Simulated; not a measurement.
# Charge state +1 of H_O in GaBO3 (R-3c), part 2 of 2

One charge state (+1) of a hydrogen on a lattice site in GaBO3 (R-3c), run in a cell of 80 host atoms with 1 O taken out and 1 H put in.

Plane-wave PAW DFT, PBEsol and LDA; relaxation and single points of a defect supercell at fixed charge in a uniform background.

So far: Set-up; Relaxing the atoms, PBEsol.

## 3. Single point

Level of this step: plane-wave PAW DFT, PBEsol; single point of a charged defect supercell on the structure relaxed with PBEsol.

Defect states can disperse in a cell of this size, so the energy is taken again at a 2×2×2 shifted mesh, on the relaxed structure. This run also reports how far each state near the gap is spread.

The sampling is now a 2×2×2 shifted mesh.

File qp1.point/input.yaml:

```yaml
crystal:
  checkpoint: "../qp1.relax.run"
  host: checkpoint
total_charge: 1
basis:
  ecutwfc: 420
  xc_grid: 2
hamiltonian:
  xc: pbesol
kpoints:
  mp_grid: { grid: [2, 2, 2], shift: [0.5, 0.5, 0.5] }
scf:
  occupations: { method: fermi_dirac, width: 0.01 }
  max_iter: 80
output:
  forces: true
  eigenvalues: true
  charged_corrections:
    epsilon: [3.9, 3.9, 3.48]
    static_epsilon: [10.39, 10.39, 11.08]
    defect_position: [0.625, 0.474462, 0.275538]
  eigenstates: { localisation: true }
  populations: true
  band_densities: [{ bands: [v1, v1] }, { bands: [c1, c1] }]
  write_density: true
  write_potential: true
  volumetric_format: npy
checkpoint:
  read: "../qp1.relax.run"
  write: "../qp1.point.run"
  compress: false
  write_wavefunctions: false
  write_every: 100000
```

Run with:

```console
> dft run input.yaml --threads 4 --pin off --max-ram 7536MiB --backend cpu --events-out ev --progress --plain --runs-dir out
```

Numbers of over 12 decimals in the logs are rounded to 6 here.

Log:

```text
[...]
crystal.checkpoint: the structure is that of <dir>, a `relax` run, at its step 7: its result, under pbesol at a charge of 1 e; 80 atoms read, 0 with a starting moment; crystal.structure_sha256 for this input is
[...]
Crystal: 80 atoms, lattice volume = 688.139 Å³
Basis set: ecut = 420 eV, 13447 PW (Γ), exchange–correlation on 150×150×150 points (8 copies of the dense FFT grid, shifted against one another)
Bands: 349, of which v1, the nominal top of the filled ones, is band 269 counted from 1 (268 counted from 0)
Symmetry: 1 space group operations
[...]
k-points: 4 of 8 (time reversal used)
[...]
SCF iter   7: F=-88770.378472 eV  HF=-88770.378472 eV  |F-HF|=8.18e-9  |Δ(HF+E_count)|=   2.65e-9  Δρ=1.96e-6  dr2=2.04e-8  ethr=1.86e-11  ⟨swp⟩=11.0  Hψ=8247  notcnv=0
SCF 1 converged in 7 iterations: F = -88770.378472 eV  dr2 = 2.04e-8
[...]
SCF converged after 7 iterations
Free energy (F): -88770.378472 eV
[...]
Internal energy: -88770.378472 eV  (E = F + TS)
E sigma→0 (E₀):  -88770.378472 eV
Fermi energy:    9.605921 eV
[...]
--- Forces (eV/Å), atoms counted from 1 ---
  atom   1  Ga     0.00161681     0.00140711     0.00126954
  atom   2  Ga     0.00152335     0.00250383     0.00112858
  [... 12 atoms left out ...]
  atom  15  O     -0.01682034     0.00289821     0.00127986
  [... 9 atoms left out ...]
  atom  25  O     -0.02148720     0.01556005    -0.02557259
  [... 2 atoms left out ...]
  atom  28  O      0.02568688    -0.03465178    -0.00747184
  [... 12 atoms left out ...]
  atom  41  Ga     0.02327811    -0.00581344     0.00011069
  [... 4 atoms left out ...]
  atom  46  H     -0.02666623     0.04536169    -0.00063491
  atom  47  O      0.00538054     0.01458136    -0.00108389
  [... 15 atoms left out ...]
  atom  63  B      0.06408418    -0.10789477    -0.00074897
  [... 4 atoms left out ...]
  atom  68  O      0.01855269    -0.03965757     0.00806193
  [... 3 atoms left out ...]
  atom  72  Ga    -0.00802905    -0.02218891     0.00009426
  [... 4 atoms left out ...]
  atom  77  O     -0.00357635     0.02578103     0.02522339
  [... 3 atoms left out ...]
  max |Σ_I F_I| component: 4.00e-5 eV/Å
[...]
F Makov-Payne    = n/a  (the rows are of the electrons' constant alone; dft place-levels tells what screens the charge)
[...]
--- Band table (eV) ---
[...]
[... further k-points left out ...]
--- Löwdin populations: 80 sites ---
  site symbol       q [e]
     0     Ga     11.9584
     1     Ga     11.9586
  [... 12 atoms left out ...]
    14      O      6.4781
  [... 9 atoms left out ...]
    24      O      6.4562
  [... 2 atoms left out ...]
    27      O      6.4834
  [... 12 atoms left out ...]
    40     Ga     11.9602
  [... 4 atoms left out ...]
    45      H      1.0266
    46      O      6.4781
  [... 15 atoms left out ...]
    62      B      2.5674
  [... 4 atoms left out ...]
    67      O      6.4834
  [... 3 atoms left out ...]
    71     Ga     11.9602
  [... 4 atoms left out ...]
    76      O      6.4562
  [... 3 atoms left out ...]
  spilling = 0.004428 (of n_electrons = 538.000000)
--- Band densities, each state counted as filled ---
  window                                       electrons  max residual (eV)  cut levels
  bands: [v1, v1]                               2.000000             2.7e-9           0
  bands: [c1, c1]                               2.000000             2.1e-4           0
```

Wall time 65 s (4 threads of Arm Neoverse V2, shared host); peak memory 4.4 GiB; 4.3 min of CPU time.

Under PBEsol at a 2×2×2 shifted mesh the largest force component on this structure is 0.11 eV/Å, so it isn't at rest in these settings.

From eigenstates.tsv, first k-point; energies on the run's zero. The participation number counts the atoms that a state is spread over, of 80; bands count from 0.

| spin | band | energy (eV) | occupation | participation | largest share on | share |
| --- | --- | --- | --- | --- | --- | --- |
| both | 263 | 7.367 | 2.00 | 39.3 | O6 | 0.04 |
| both | 264 | 7.382 | 2.00 | 43.4 | O6 | 0.04 |
| both | 265 | 7.421 | 2.00 | 32.6 | O58 | 0.06 |
| both | 266 | 7.428 | 2.00 | 33.7 | O66 | 0.05 |
| both | 267 | 7.456 | 2.00 | 32.5 | O76 | 0.07 |
| both | 268 | 7.471 | 2.00 | 33.6 | O29 | 0.05 |
| both | 269 | 11.737 | 0.00 | 62.2 | Ga41 | 0.04 |
| both | 270 | 12.158 | 0.00 | 35.4 | Ga41 | 0.09 |
| both | 271 | 12.409 | 0.00 | 28.2 | B63 | 0.09 |
| both | 272 | 12.871 | 0.00 | 28.5 | H46 | 0.09 |
| both | 273 | 13.250 | 0.00 | 44.3 | B63 | 0.07 |

Under PBEsol at the first k-point of a 2×2×2 shifted mesh, the highest filled state is spread over 34 of 80 atoms, and the lowest empty one, 4.27 eV above it, is spread over 62 of 80 atoms.

Valence electrons by atom (Löwdin), nearest atoms first, with the excess over far atoms of the same element, which can also hold differences between inequivalent host sites (the log counts sites from 0):

| atom | distance from the centre (Å) | electrons | excess |
| --- | --- | --- | --- |
| H46 | 0.18 | 1.027 | - |
| B63 | 1.45 | 2.567 | 0.160 |
| Ga41 | 2.20 | 11.960 | 0.001 |
| Ga72 | 2.20 | 11.960 | 0.001 |
| O77 | 2.40 | 6.456 | -0.025 |
| O25 | 2.40 | 6.456 | -0.025 |
| O28 | 2.66 | 6.483 | 0.002 |
| O68 | 2.66 | 6.483 | 0.002 |

Smooth density of the highest filled band in the ac plane at fractional y = 0.474, through the centre, with atoms of O and Ga and H within 0.45 Å of it.

Ten steps, logarithmic in the rise over the least value, from '_' (0.00 × 1e-2 Å⁻³) to '@' (8.59 × 1e-2 Å⁻³), each cell a mean:
```
....____..--==--....::::..____::--..__::--==--..____________
..________..::::::____....__......______..::::..____________
----..______________________::--==--______________________..
--++**--::..______..________::==##%%++::..____..::......__..
::++%%%%##++::__..::----::..__--**@@@@##++::__::========::__
__--**%%%%@@++::__::--====--....--##%%@@@@**::..--++++##**--
::__::--++##**==..__..----==::____::--**%%##==....----**##++
--..______::==--..______....::..______..--++==..____..::++++
::..__________..__________________________....__________..::
............______________________......______......________
..__..::----::__........____::..__..::--::..__..----::____..
--::..::==++++::........____..::..__::======..__::--::..__::
..::....--++++==::__....______________::====--..__..::..____
________..::====--..____________________..::--..____________
..::::..____......__________________________________________
..==++--..________....____________....__________....________
..--****==::______::----..________..::::______..::--::..____
__..--++**++::______::==++==..____..----::______..--==++--__
______..==++--..______::****==::____..::::..________==**++--
..________....__________--++==--..______..__________..==++--
..________________________..::::..____________________..::::
______......__..::::..______________________________________
..____::----..__::----::____::::____..::::..______________..
--..__..--====::..::----..__--++--__..--==--..____________..
```
Columns run along a (10.8 Å), rows up along c (10.8 Å). Atoms in or near the plane, at fractional coordinates: O at (0.12, 0.28), O at (0.13, 0.78), Ga at (0.00, 0.00), O at (0.38, 0.23), Ga at (0.00, 0.50), O at (0.37, 0.74), H at (0.62, 0.26), O at (0.63, 0.78), Ga at (0.50, 0.00), O at (0.87, 0.23), Ga at (0.49, 0.52), O at (0.88, 0.73).

Smooth density of the lowest empty band in the ac plane at fractional y = 0.474, through the centre, with atoms of O and Ga and H within 0.45 Å of it.

Ten even steps from '0' (-3.00 × 1e-2 Å⁻³) to '9' (9.61 × 1e-2 Å⁻³), each cell a mean:
```
222222222222222222222222222222
222222222222222222222222222222
222222222222222222222222222222
222222222222222222222222222222
223332222222222222332222222222
222332222222222222332222222222
222222222222322222222222222222
222222222222222222222222222222
222222222223322222222222222222
222222222223444322222222222222
222222222222451143222222222222
122222222222355035222222222222
222222222222247888522222222222
222222222222224799742222222222
222222222222222457753222222222
222222222222222234443222222222
222322222222222222233222222222
222222222222222222322222222222
222222222222332223333222222322
222222222222222223344322222222
222222222222222222233332222222
222222222222222222222322222222
222222222222222222222222222222
122222222222222122222222222222
```
Columns run along a (10.8 Å), rows up along c (10.8 Å). Atoms in or near the plane, at fractional coordinates: O at (0.12, 0.28), O at (0.13, 0.78), Ga at (0.00, 0.00), O at (0.38, 0.23), Ga at (0.00, 0.50), O at (0.37, 0.74), H at (0.62, 0.26), O at (0.63, 0.78), Ga at (0.50, 0.00), O at (0.87, 0.23), Ga at (0.49, 0.52), O at (0.88, 0.73).

Valence density in the ac plane at fractional y = 0.474, through the centre, with atoms of O and Ga and H within 0.45 Å of it. It is the smooth field of the valence electrons, not physical close to the nuclei.

Ten steps, logarithmic in the rise over the least value, from '0' (0 e/Å³) to '9' (28 e/Å³), each cell a mean:
```
675212210000013675212210000013
233211111000000233111111000000
122110011110000122110011110000
134421001232100134421001222100
035653101344310135653101244310
014665200245531014665300245531
001355310024542001355310024542
100012210001232100012210001332
100000100000122100000100000122
210000000000245310000000000123
731111000000158841111000000147
983122110000126873222200000137
775212210000002453122210000013
233211111000000011111111000000
122210011110000000000011110000
134421001222100001000001221000
135653101244310001210001344210
014665200135541001232000245531
001355310014553100122100134542
000022210001333100001100012332
100000100000122100000000000121
210000000000123210000000000123
631111000000147731111000000147
973222100000137983122210000137
```
Columns run along a (10.8 Å), rows up along c (10.8 Å). Atoms in or near the plane, at fractional coordinates: O at (0.12, 0.28), O at (0.13, 0.78), Ga at (0.00, 0.00), O at (0.38, 0.23), Ga at (0.00, 0.50), O at (0.37, 0.74), H at (0.62, 0.26), O at (0.63, 0.78), Ga at (0.50, 0.00), O at (0.87, 0.23), Ga at (0.49, 0.52), O at (0.88, 0.73).

## 4. Single point, LDA

LDA on the same structure is run to see how far the result rests on the functional, though not on the errors that semilocal functionals share; the sampling changes too, to one point at (¼, ¼, ¼), so differences hold both changes.

The sampling is now one point at (¼, ¼, ¼).

File qp1.lda/input.yaml:

```yaml
crystal:
  checkpoint: "../qp1.relax.run"
  host: checkpoint
total_charge: 1
basis:
  ecutwfc: 420
  xc_grid: 2
hamiltonian:
  xc: lda
kpoints:
  mp_grid: { grid: [1, 1, 1], shift: [0.25, 0.25, 0.25] }
scf:
  occupations: { method: fermi_dirac, width: 0.01 }
  max_iter: 80
output:
  forces: true
  eigenvalues: true
  charged_corrections:
    epsilon: [3.9, 3.9, 3.48]
    static_epsilon: [10.39, 10.39, 11.08]
    defect_position: [0.625, 0.474462, 0.275538]
checkpoint:
  write: "../qp1.lda.run"
  compress: false
  write_wavefunctions: false
  write_every: 100000
```

Log:

```text
[...]
Crystal: 80 atoms, lattice volume = 688.139 Å³
Basis set: ecut = 420 eV, 13447 PW (Γ), exchange–correlation on 150×150×150 points (8 copies of the dense FFT grid, shifted against one another)
Bands: 349, of which v1, the nominal top of the filled ones, is band 269 counted from 1 (268 counted from 0)
Symmetry: 1 space group operations
[...]
k-points: 1
[...]
SCF iter   1: F=—  HF=-87885.677979 eV  |F-HF|=—  |Δ(HF+E_count)|=         —  Δρ=1.44e-2  dr2=1.43e0  ethr=1.77e-3  ⟨swp⟩=6.0  Hψ=1353  notcnv=0  defer=22
[...]
SCF iter   3: F=—  HF=-87885.229461 eV  |F-HF|=—  |Δ(HF+E_count)|=   4.38e-2  Δρ=1.88e-3  dr2=3.09e-2  ethr=2.32e-5  ⟨swp⟩=4.0  Hψ=524  notcnv=0  defer=39
[...]
--- Forces (eV/Å), atoms counted from 1 ---
  atom   1  Ga    -0.00908126     0.00313190     0.00505984
  atom   2  Ga     0.00004784    -0.00718454    -0.00231978
  [... 12 atoms left out ...]
  atom  15  O      0.17321103    -0.00588842     0.02512172
  [... 9 atoms left out ...]
  atom  25  O      0.18200188     0.02330717    -0.00607892
  [... 2 atoms left out ...]
  atom  28  O      0.06019451    -0.15657740    -0.01968149
  [... 12 atoms left out ...]
  atom  41  Ga     0.11609121    -0.01177726    -0.10372067
  [... 4 atoms left out ...]
  atom  46  H      0.00719969    -0.01328484    -0.00060330
  atom  47  O     -0.08199272    -0.15436396    -0.02496022
  [... 15 atoms left out ...]
  atom  63  B     -0.14789118     0.25914493    -0.00088754
  [... 4 atoms left out ...]
  atom  68  O      0.10688436    -0.13059782     0.02024602
  [... 3 atoms left out ...]
  atom  72  Ga    -0.04931579    -0.10557326     0.10384702
  [... 4 atoms left out ...]
  atom  77  O     -0.11194305    -0.14644227     0.00589502
  [... 3 atoms left out ...]
  max |Σ_I F_I| component: 3.98e-5 eV/Å
[...]
--- Band table (eV) ---
[...]
[key lines of the parts left out:]
SCF converged after 9 iterations
Free energy (F): -87885.220102 eV
Fermi energy:    9.357291 eV
```

The job ended after 16 s (4 threads; peak memory 1.5 GiB; 59 s of CPU time).

Under LDA at one point at (¼, ¼, ¼) the largest force component on this structure is 0.26 eV/Å, so it isn't at rest in these settings. Filled and empty levels lie 4.23 eV apart, against 4.25 eV under PBEsol at the same k-points.

From the caveats of place-levels on the PBEsol run of this state at a 2×2×2 shifted mesh, each cut to its opening words:

- charge +1: it parts from the run at its places by a charge that spreads by about 2.2 Å along one vector (1.3 Å or more is wide), by its potential at epsilon [3.9, 3.9, [...]
- charge +1: the far atoms show a dipole or second moment of the defect's charge, for which the correction takes or leaves out 0.089 eV: further moments aren't read, and [...]
- charge +1: its displacements don't fall off away from the defect: farther atoms stand 0.032 Å off the host's places

## 5. What came out

```json
{"charge": "+1", "total moment": "none, the run has no spin polarisation", "energy gained in the first finished relaxation of this state as set up": "3.01 eV, from the randomly displaced start", "largest displacement from the ideal sites (PBEsol)": "0.20 Å", "neighbours of H46 (PBEsol)": "B 1.27, O 2.24, O 2.24, Ga 2.29, Ga 2.29, O 2.63, O 2.63 Å", "move of H46 off its site": "0.19 Å", "highest filled state at the first k-point": "spread over 34 of 80 atoms", "lowest empty state at the first k-point": "4.27 eV above it, spread over 62 of 80 atoms"}
```

At charge +1 the cell relaxes by 3.01 eV from its start (a figure that depends in part on that start) in its first finished relaxation; after the last one (PBEsol) atoms stand up to 0.20 Å from the ideal sites; at the first k-point the highest filled state is spread over 34 of 80 atoms and the lowest empty one lies 4.27 eV above it. place-levels (PBEsol) holds charge +1 at 0 μB, and puts (+2/+1) at 0.00 eV (with band filling) and (+1/0) at 4.17 eV (with band filling) (no change of the lowest state) above the valence top, with a gap of 4.17 eV. The energy fell by 3.008 eV from the randomly displaced start; against the sites as typed, Ga41 ends farthest off, by 0.20 Å, once the mean shift is taken out. Under PBEsol at a 2×2×2 shifted mesh the largest force component on this structure is 0.11 eV/Å, so it isn't at rest in these settings. Against a neutral run at the same places, place-levels reads the difference in charge as wide (2.23 Å where it is widest against the cell, wide from 1.32 Å); the carrier so read can be that of either run. Keep in mind: PBEsol makes the gap too small and tends to spread out bound carriers; force components of up to 0.11 eV/Å remain in a run at the final settings.

[Logs are printed without paths, hosts, clocks, repeated set-up lines and the standing remarks that a program may print on its own settings, such as how far it seeks lower states.]

[Hosts, paths, dates, database ids (printed as entryN), source tags and the programs' standing remarks are cut or masked in the printed files.]

[A defect's name tells the site on which it was built; relaxed atoms can leave that site.]

[For some hosts the program warned that the k-mesh of the response run may be too coarse for force constants and the static dielectric constant; such warnings are not shown here.]
